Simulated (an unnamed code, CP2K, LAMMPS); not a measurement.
# Glassy 74SiO2-15ZnO-11Na2O (mol %) (77 atoms) in other programs, against a plane-wave reference

Wanted: errors of other methods on glassy 74SiO2-15ZnO-11Na2O (mol %) (77 atoms). A plane-wave run serves as the reference.

Main program and level: unnamed code; Kohn-Sham DFT, PBE, PAW, plane waves.

### 1. The starting structure

The cell holds 77 atoms: 20 Si, 4 Zn, 6 Na and 47 O. Its edges and angles: a = 10.212 Å, b = 10.212 Å, c = 10.212 Å, α = 90.0°, β = 90.0°, γ = 90.0°. 77 atoms (20 Si, 4 Zn, 6 Na, 47 O) placed at random at 2.58 g/cm³, melted at 4000 K for 10 ps at fixed volume with the Morse and Coulomb pair potential with partial charges (Pedone, Malavasi, Menziani, Cormack and Segre, J. Phys. Chem. B 110, 11780 (2006)). Quenched from 4000 K to 300 K at 50 K/ps and fixed volume, held 10 ps at zero pressure, then minimised at fixed cell.

### 2. Plane-wave reference

The PAW files are the set soft_2.

input.yaml

```yaml
crystal:
  lattice:
    - [10.21222, 0.0, 0.0]
    - [0.0, 10.21222, 0.0]
    - [0.0, 0.0, 10.21222]
  atoms:
    - { symbol: Si, position: [0.4735, 0.82455, 0.57072] }
    - { symbol: Si, position: [0.10807, 0.99218, 0.61338] }
    - { symbol: Si, position: [0.13809, 0.89708, 0.91726] }
    - { symbol: Si, position: [0.3831, 0.1077, 0.63872] }
    [... 67 atom lines left out ...]
    - { symbol: O, position: [0.1854, 0.64037, 0.48735] }
    - { symbol: O, position: [0.46584, 0.97922, 0.59594] }
    - { symbol: O, position: [0.42406, 0.12785, 0.05947] }
    - { symbol: O, position: [0.97393, 0.07122, 0.6044] }
    - { symbol: O, position: [0.23603, 0.0793, 0.59089] }
    - { symbol: O, position: [0.37856, 0.12136, 0.79496] }
kpoints:
  mp_grid: { grid: [1, 1, 1] }
hamiltonian:
  xc: pbe
scf:
  occupations: { method: fermi_dirac, width: 0.05 }
output:
  forces: true
  eigenvalues: true
  populations: true
  stress: true
```

Command:

```console
> dft run input.yaml --threads 4 --pin off --max-ram 8192MiB --backend cpu --events-out ev --progress --plain --runs-dir out
```

What it wrote:

```text
[...]
Pseudopotentials: kind: paw
Pseudopotential: Si, paw, valence charge 4, recommended cutoff 420 eV (normal), Si.paw
Pseudopotential: Zn, paw, valence charge 12, recommended cutoff 420 eV (normal), Zn.paw
Pseudopotential: Na, paw, valence charge 9, recommended cutoff 420 eV (normal), Na.paw
Pseudopotential: O, paw, valence charge 6, recommended cutoff 420 eV (normal), O.paw
[... 5 lines on functional and potentials left out ...]
Crystal: 77 atoms, lattice volume = 1065.027 Å³
Basis set: ecut = 420 eV, 20815 PW (Γ), exchange–correlation on 144×144×144 points (8 copies of the dense FFT grid, shifted against one another)
Bands: 309, of which v1, the nominal top of the filled ones, is band 232 counted from 1 (231 counted from 0)
Symmetry: 1 space group operations
Space group: P1 (ITA 1), of the structure as read, at distance tolerance 1.0e-4 Å
k-points: 1
[... 9 lines on functional and potentials left out ...]
Initial density: superposition of atomic densities (neutral atoms: chi_scale 0, normalization atom), corrected by the library's trained network
Initial wavefunctions: pseudopotential atomic-orbital guess
[...]
SCF iter   1: F=—  HF=-61650.180227 eV  |F-HF|=—  |Δ(HF+E_count)|=         —  Δρ=2.16e-3  dr2=7.43e-2  ethr=1.77e-3  ⟨swp⟩=5.0  Hψ=1323  notcnv=0  defer=68
preconditioner: auto → Resta (q_TF=auto, 2.375 Å⁻¹)  ε∞=3.1  [insulator: Δε(μ)=2.752 eV  Ē_g=16.794 eV  σ=0.050 eV  W_gap=1.00  n_scr=250 (ndim 8)  ℏωp=24.2 eV  f_vac=0.185  D(μ)=0.00/eV (n_scr^D=0)  ε∞_Penn≈3.1]
[...]
SCF iter   8: F=—  HF=-61650.175376 eV  |F-HF|=—  |Δ(HF+E_count)|=   1.40e-6  Δρ=6.73e-6  dr2=5.03e-7  ethr=6.88e-10  ⟨swp⟩=2.0  Hψ=412  notcnv=0  defer=68
SCF iter   9: F=-61650.175376 eV  HF=-61650.175376 eV  |F-HF|=2.67e-8  |Δ(HF+E_count)|=   3.09e-7  Δρ=3.18e-6  dr2=9.60e-8  ethr=2.16e-11  ⟨swp⟩=15.0  Hψ=1926  notcnv=0
SCF 1 converged in 9 iterations: F = -61650.175376 eV  dr2 = 9.60e-8
[...]
SCF converged after 9 iterations
Free energy (F): -61650.175376 eV
Harris-Foulkes:  -61650.175376 eV  (|F-HF|=2.67e-8)
Internal energy: -61650.175376 eV  (E = F + TS)
E sigma→0 (E₀):  -61650.175376 eV
Fermi energy:    5.264836 eV
--- Per-component energies (eV) ---
[...]
Σ components = -61650.175376   (vs F -61650.175376, Δ=0.00e0)
--- Forces (eV/Å), atoms counted from 1 ---
  atom   1  Si    -1.81817890    -0.10617570    -1.06817076
  atom   2  Si     0.47820345    -1.70348794     0.51864218
  atom   3  Si     0.11879687     0.10048508    -1.15842189
  atom   4  Si    -0.37082775    -0.12794814     0.71090146
[...]
atom  77  O     -0.64563411    -0.86137357     0.38935941
  max |Σ_I F_I| component: 5.76e-5 eV/Å
--- Stress (GPa, compression-positive) ---
        6.165048       1.663261      -0.842700
        1.663262       6.419080       0.265845
       -0.842701       0.265842       4.990321
  P = ⅓ Tr σ = 5.8581 GPa (58.581 kbar)
--- Band table (eV) ---
  k-point 0: bands = ["-47.3057", "-47.1166", "-47.0073", "-46.9545", [... 293 levels ...], "13.3687", "13.3751", "13.3993", "13.4839", "13.5445", "13.5842", "13.6444", "13.7488", "13.7773", "13.8624", "13.9136", "13.9504"]
--- Löwdin populations: 77 sites ---
  site symbol       q [e]
     0     Si      2.2245
     1     Si      2.2148
     2     Si      2.2651
[...]
76      O      6.7981
  spilling = 0.011295 (of n_electrons = 464.000000)
```

The job ended after 17 s (4 threads of Arm Neoverse V1, shared host; peak memory 1.3 GiB; 58 s of CPU time).

The run gave:

```
free energy                                      : -61650.1754 eV
free energy per atom                             : -800.6516 eV/atom
SCF cycles                                       : 9
pressure                                         : 5.858 GPa
r.m.s. force component                           : 0.9609 eV/Å
longest force                                    : 3.659 eV/Å
Fermi energy                                     : 5.265 eV
gap (highest filled to lowest empty level) : 2.589 eV
spilling of the projection                       : 0.01129
```

Neighbours are counted within 2.08 Å (O-Si), 2.83 Å (O-Na), 2.50 Å (O-Zn).

Length of the force by element and coordination:

| element | coordination | atoms | mean length of the force (eV/Å) | spread | least | most |
| --- | --- | --- | --- | --- | --- | --- |
| Na | all | 6 | 0.338 | 0.0633 | 0.247 | 0.450 |
| Na | 3 | 2 | 0.348 | 0.102 | 0.247 | 0.450 |
| Na | 4 | 4 | 0.333 | 0.0277 | 0.289 | 0.364 |
| O | all | 47 | 1.47 | 0.694 | 0.114 | 3.23 |
| O | 2 | 28 | 1.19 | 0.540 | 0.114 | 2.46 |
| O | 3 | 13 | 1.75 | 0.676 | 0.656 | 2.75 |
| O | 4 | 6 | 2.20 | 0.605 | 1.42 | 3.23 |
| Si | all | 20 | 1.88 | 0.838 | 0.812 | 3.66 |
| Zn | all | 4 | 0.887 | 0.231 | 0.531 | 1.18 |
| Zn | 3 | 1 | 0.916 | 0 | 0.916 | 0.916 |
| Zn | 4 | 1 | 0.926 | 0 | 0.926 | 0.926 |
| Zn | 5 | 2 | 0.854 | 0.323 | 0.531 | 1.18 |

Löwdin charges by element and coordination (they lack the spilled electrons, 0.068 e an atom on average):

| element | coordination | atoms | mean charge (e) | spread | least | most |
| --- | --- | --- | --- | --- | --- | --- |
| Na | all | 6 | 0.806 | 0.0161 | 0.780 | 0.824 |
| Na | 3 | 2 | 0.807 | 0.0086 | 0.799 | 0.816 |
| Na | 4 | 4 | 0.805 | 0.0187 | 0.780 | 0.824 |
| O | all | 47 | -0.863 | 0.086 | -1.02 | -0.774 |
| O | 2 | 28 | -0.826 | 0.0619 | -1.01 | -0.774 |
| O | 3 | 13 | -0.892 | 0.0864 | -1.02 | -0.799 |
| O | 4 | 6 | -0.978 | 0.0496 | -1.02 | -0.872 |
| Si | all | 20 | 1.75 | 0.0462 | 1.65 | 1.81 |
| Zn | all | 4 | 1.51 | 0.0166 | 1.48 | 1.52 |
| Zn | 3 | 1 | 1.48 | 0 | 1.48 | 1.48 |
| Zn | 4 | 1 | 1.52 | 0 | 1.52 | 1.52 |
| Zn | 5 | 2 | 1.52 | 0.0018 | 1.52 | 1.52 |

The levels nearest the highest filled one (over half full), pooled over k-points and spins:

| level less the highest filled one (eV) | occupation |
| --- | --- |
| -1.04 | 2 |
| -0.952 | 2 |
| -0.320 | 2 |
| -0.0745 | 2 |
| -0.0448 | 2 |
| 0 | 2 |
| 2.59 | 0 |
| 3.45 | 0 |
| 3.98 | 0 |
| 4.53 | 0 |
| 4.59 | 0 |
| 4.94 | 0 |

### 3. Structure statistics

Density 2.67 g/cm³, 13.83 Å³ an atom.

Pair distribution functions g(r), in bins of 0.2 Å:

| r (Å) | total | O-O | O-Si | O-Na | O-Zn | Si-Si | Si-Na |
| --- | --- | --- | --- | --- | --- | --- | --- |
| 1.50 | 1.52 | 0.00 | 4.79 | 0.00 | 0.00 | 0.00 | 0.00 |
| 1.70 | 2.89 | 0.00 | 9.10 | 0.00 | 0.00 | 0.00 | 0.00 |
| 1.90 | 0.39 | 0.00 | 0.00 | 0.00 | 6.12 | 0.00 | 0.00 |
| 2.10 | 0.19 | 0.00 | 0.00 | 0.32 | 2.57 | 0.00 | 0.00 |
| 2.30 | 0.31 | 0.00 | 0.00 | 2.72 | 0.83 | 0.00 | 0.00 |
| 2.50 | 1.11 | 2.42 | 0.00 | 2.15 | 0.00 | 0.00 | 0.00 |
| 2.70 | 1.65 | 4.21 | 0.00 | 0.42 | 0.00 | 0.00 | 0.00 |
| 2.90 | 0.35 | 0.27 | 0.00 | 0.18 | 0.26 | 0.98 | 0.41 |
| 3.10 | 1.02 | 0.83 | 0.14 | 1.28 | 0.23 | 5.28 | 2.52 |
| 3.30 | 0.77 | 0.80 | 0.70 | 0.55 | 0.20 | 1.00 | 0.95 |
| 3.50 | 0.85 | 0.75 | 1.10 | 0.49 | 0.37 | 0.00 | 2.33 |
| 3.70 | 1.16 | 0.78 | 1.51 | 1.89 | 0.99 | 0.00 | 2.59 |
| 3.90 | 1.09 | 0.75 | 1.57 | 1.30 | 1.94 | 0.27 | 0.68 |
| 4.10 | 1.34 | 0.78 | 2.17 | 1.34 | 0.94 | 1.27 | 1.26 |
| 4.30 | 1.13 | 0.68 | 1.83 | 0.97 | 1.60 | 0.80 | 0.77 |
| 4.50 | 0.91 | 0.78 | 0.80 | 0.89 | 1.24 | 1.88 | 0.87 |
| 4.70 | 0.98 | 1.21 | 0.69 | 1.30 | 0.62 | 1.36 | 1.10 |
| 4.90 | 1.02 | 1.35 | 0.71 | 1.13 | 0.84 | 1.05 | 0.88 |

Bonds by pair of elements; cutoffs follow the first minimum of g(r), held within bounds set by covalent radii, and pairs that aren't listed don't count as bonded:

| pair A-B | cutoff (Å) | bonds | mean length (Å) | spread (Å) | shortest (Å) | B about A | A about B |
| --- | --- | --- | --- | --- | --- | --- | --- |
| O-Si | 2.08 | 80 | 1.61 | 0.038 | 1.52 | 1.70 | 4 |
| O-Na | 2.83 | 22 | 2.44 | 0.129 | 2.15 | 0.468 | 3.67 |
| O-Zn | 2.5 | 17 | 2.02 | 0.137 | 1.90 | 0.362 | 4.25 |

How many atoms have how many bonded neighbours:

| element | mean | 2 | 3 | 4 | 5 |
| --- | --- | --- | --- | --- | --- |
| Na | 3.67 | 0 | 2 | 4 | 0 |
| O | 2.53 | 28 | 13 | 6 | 0 |
| Si | 4 | 0 | 0 | 20 | 0 |
| Zn | 4.25 | 0 | 1 | 1 | 2 |

Oxygen atoms by the number of network formers (Si, P, Ge, B, Al, As, Ga) bound to them:

| network formers bound to O | O atoms | per cent |
| --- | --- | --- |
| 0 | 0 | 0 |
| 1 | 14 | 29.8 |
| 2 | 33 | 70.2 |

Network units: each former by its oxygen neighbours and how many of them bridge to another former:

| former | O neighbours | bridging O | atoms |
| --- | --- | --- | --- |
| Si | 4 | 2 | 3 |
| Si | 4 | 3 | 8 |
| Si | 4 | 4 | 9 |

Rings of the network by King's shortest-path rule, up to 12 atoms, one path for each pair of neighbours; H, halogens, alkali and alkaline-earth atoms are left out, and the last column divides by all other atoms, bonded or not:

| ring size (atoms) | rings | per network atom |
| --- | --- | --- |
| 4 | 5 | 0.07 |
| 6 | 4 | 0.056 |
| 8 | 6 | 0.085 |
| 10 | 12 | 0.169 |
| 12 | 16 | 0.225 |

### 4. What was run beside it

The programs:
- CP2K 2026.2: Gaussian basis with GTH pseudopotentials and a plane-wave density; labels give functional, basis (MOLOPT sets; SR short-range, UZH the newer set with its own potentials), grid cutoff/relative cutoff and solver (OT: orbital transformation; TRS4, TC2, SIGN: linear-scaling purification with its sparsity filter), or its built-in tight binding.

All use the same cell and atoms; the electronic-structure runs use the same k-mesh, and an electronic temperature of 580 K (0.05 eV) where levels are smeared.

Differences are against the plane-wave reference, forces as r.m.s. over components; share is that over the reference's r.m.s. force, slope the least-squares factor from reference forces to these. Total energies of different programs have different zeros and aren't compared.

| run | Δ force, r.m.s. (meV/Å) | share (%) | slope | Δ pressure (GPa) | Δ gap (eV) | cores | CPU time | memory (GiB) |
| --- | --- | --- | --- | --- | --- | --- | --- | --- |
| reference | - | - | - | - | - | 4 | 58 s | 1.3 |
| CP2K GFN1-xTB, OT DIIS | 903 | 93.9 | 1.257 | -27.3 | - | - | - | - |
| CP2K PBE+D4, DZVP-MOLOPT-SR, 1200/60 Ry, OT DIIS | 115 | 11.9 | 0.981 | -1.55 | -0.117 | - | - | - |
| CP2K PBE, DZVP-MOLOPT-SR, 1200/60 Ry, OT DIIS | 109 | 11.4 | 0.982 | 0.0393 | -0.117 | - | - | - |
| CP2K PBE, DZVP-MOLOPT-SR, 840/60 Ry, OT DIIS (coarse) | 131 | 13.6 | 0.981 | 0.0545 | -0.119 | - | - | - |
| CP2K PBE, SZV-MOLOPT-SR, 1200/60 Ry, OT DIIS (coarse) | 1105 | 115 | 1.735 | 18.8 | -0.817 | - | - | - |
| CP2K PBE, SZV-MOLOPT-SR, 1200/60 Ry, TRS4 filter 1e-03, SCF 1e-04 (coarse) | 1109 | 115 | 1.716 | 20.7 | - | - | - | - |
| CP2K PBE, SZV-MOLOPT-SR, 1200/60 Ry, TRS4 filter 1e-04, SCF 1e-05 (coarse) | 1112 | 116 | 1.742 | 18.9 | - | - | - | - |
| CP2K PBE, SZV-MOLOPT-SR, 1200/60 Ry, TRS4 filter 1e-07, SCF 1e-07 (coarse) | 1106 | 115 | 1.736 | 18.8 | - | - | - | - |

Rows marked coarse were listed beforehand as settings not expected to be converged; some can still land near the reference.

CPU time is summed over cores on a shared host, where runs went side by side, so it is rough.

Mean charges by element (e), by run and scheme:

| run | scheme | Si | Zn | Na | O |
| --- | --- | --- | --- | --- | --- |
| reference | Löwdin | +1.75 | +1.51 | +0.81 | -0.86 |
| CP2K GFN1-xTB, OT DIIS | Mulliken | +0.98 | +1.26 | +1.48 | -0.71 |
| CP2K PBE+D4, DZVP-MOLOPT-SR, 1200/60 Ry, OT DIIS | Mulliken | +0.80 | +0.68 | +0.87 | -0.51 |
| CP2K PBE+D4, DZVP-MOLOPT-SR, 1200/60 Ry, OT DIIS | Hirshfeld | +0.51 | +0.52 | +0.35 | -0.30 |
| CP2K PBE, DZVP-MOLOPT-SR, 1200/60 Ry, OT DIIS | Mulliken | +0.80 | +0.68 | +0.87 | -0.51 |
| CP2K PBE, DZVP-MOLOPT-SR, 1200/60 Ry, OT DIIS | Hirshfeld | +0.51 | +0.52 | +0.35 | -0.30 |
| CP2K PBE, DZVP-MOLOPT-SR, 840/60 Ry, OT DIIS | Mulliken | +0.80 | +0.69 | +0.87 | -0.51 |
| CP2K PBE, DZVP-MOLOPT-SR, 840/60 Ry, OT DIIS | Hirshfeld | +0.51 | +0.52 | +0.35 | -0.30 |

The reference's Löwdin charges lack the electrons that the projection spills, 0.068 e an atom on average.

Within one program, basis, potentials and functional, energies share a zero. Each run against its twin at the usual cutoff or grid and solver:

| run | twin | Δ energy (meV/atom) | Δ force, r.m.s. (meV/Å) |
| --- | --- | --- | --- |
| CP2K PBE, DZVP-MOLOPT-SR, 840/60 Ry, OT DIIS | DZVP-MOLOPT-SR, 1200/60 Ry, OT DIIS | -0.475 | 113 |
| CP2K PBE, SZV-MOLOPT-SR, 1200/60 Ry, TRS4 filter 1e-03, SCF 1e-04 | SZV-MOLOPT-SR, 1200/60 Ry, OT DIIS | 69.3 | 142 |
| CP2K PBE, SZV-MOLOPT-SR, 1200/60 Ry, TRS4 filter 1e-04, SCF 1e-05 | SZV-MOLOPT-SR, 1200/60 Ry, OT DIIS | 2.27 | 16.8 |
| CP2K PBE, SZV-MOLOPT-SR, 1200/60 Ry, TRS4 filter 1e-07, SCF 1e-07 | SZV-MOLOPT-SR, 1200/60 Ry, OT DIIS | -0.0113 | 4.29 |

### 5. Summary of results

| Item | Value |
| --- | --- |
| reference r.m.s. force component | 0.961 eV/Å |
| nearest in forces | CP2K PBE, DZVP-MOLOPT-SR, 1200/60 Ry, OT DIIS, 11 % |
| farthest in forces | CP2K PBE, SZV-MOLOPT-SR, 1200/60 Ry, TRS4 filter 1e-04, SCF 1e-05 (coarse), 116 % |

**Reading.** The PBE run in local orbitals, coarse settings apart, differs by 11 % (CP2K PBE, DZVP-MOLOPT-SR, 1200/60 Ry, OT DIIS); basis, grid and potentials can all enter. Tight binding differs by 94 % (CP2K GFN1-xTB, OT DIIS); it is another model, with fitted parameters of its own, and the xTB methods hold dispersion. Rows with another functional or a dispersion term differ by 12 % (CP2K PBE+D4, DZVP-MOLOPT-SR, 1200/60 Ry, OT DIIS), which mixes the change of model with differences of basis and potentials. Runs with settings chosen to be coarse differ by 14 % (CP2K PBE, DZVP-MOLOPT-SR, 840/60 Ry, OT DIIS) to 116 % (CP2K PBE, SZV-MOLOPT-SR, 1200/60 Ry, TRS4 filter 1e-04, SCF 1e-05), their programs' other errors included. The CP2K GFN1-xTB, OT DIIS pressure misses by -27.3 GPa. At the same functional, gaps differ from the reference's 2.59 eV by between -0.82 and -0.12 eV. In pressure, CP2K PBE, SZV-MOLOPT-SR, 1200/60 Ry, TRS4 filter 1e-03, SCF 1e-04 misses by +20.7 GPa, at the same functional. Charges hang on model, scheme and program or settings: among these rows the mean for Si runs from +0.51 to +1.75 e. With TRS4, tightening the sparsity filter from 1e-03 to 1e-07, and the SCF threshold with it, takes the force difference from the cubic solver from 142 to 4.3 meV/Å. In the reference: filled and empty levels are parted by 2.59 eV (at Γ alone); a semilocal functional tends to put such gaps too low. In a disordered cell it changes from sample to sample, and tail or defect levels can set it. In the reference: forces differ by site in this geometry: O atoms with 4 neighbours bear 2.2 eV/Å on average, against 1.2 eV/Å for those with 2. Periodic xTB results under one method name differ between programs and library versions. The quench rate of 50 K/ps is many orders above laboratory rates, so the cell is likely richer in defects and strain than a real sample. The network of bonds at the start is that of the classical potential that made the cell, and needn't be the one that DFT or experiment would give. The reference's pressure of 5.9 GPa belongs to a cell and atoms that aren't relaxed at this level. The electronic-structure runs sample only Γ, in a cell whose shortest periodic width is 10 Å.

[Also dropped from logs without a mark: logging warnings of Python, and SIESTA's first energy breakdown and zero terms.]

[Logs are printed without paths, hosts, clocks, repeated set-up lines and the standing remarks that a program may print on its own settings, such as how far it seeks lower states.]

[Hosts, paths, dates, database ids (printed as entryN), source tags and the programs' standing remarks are cut or masked in the printed files.]
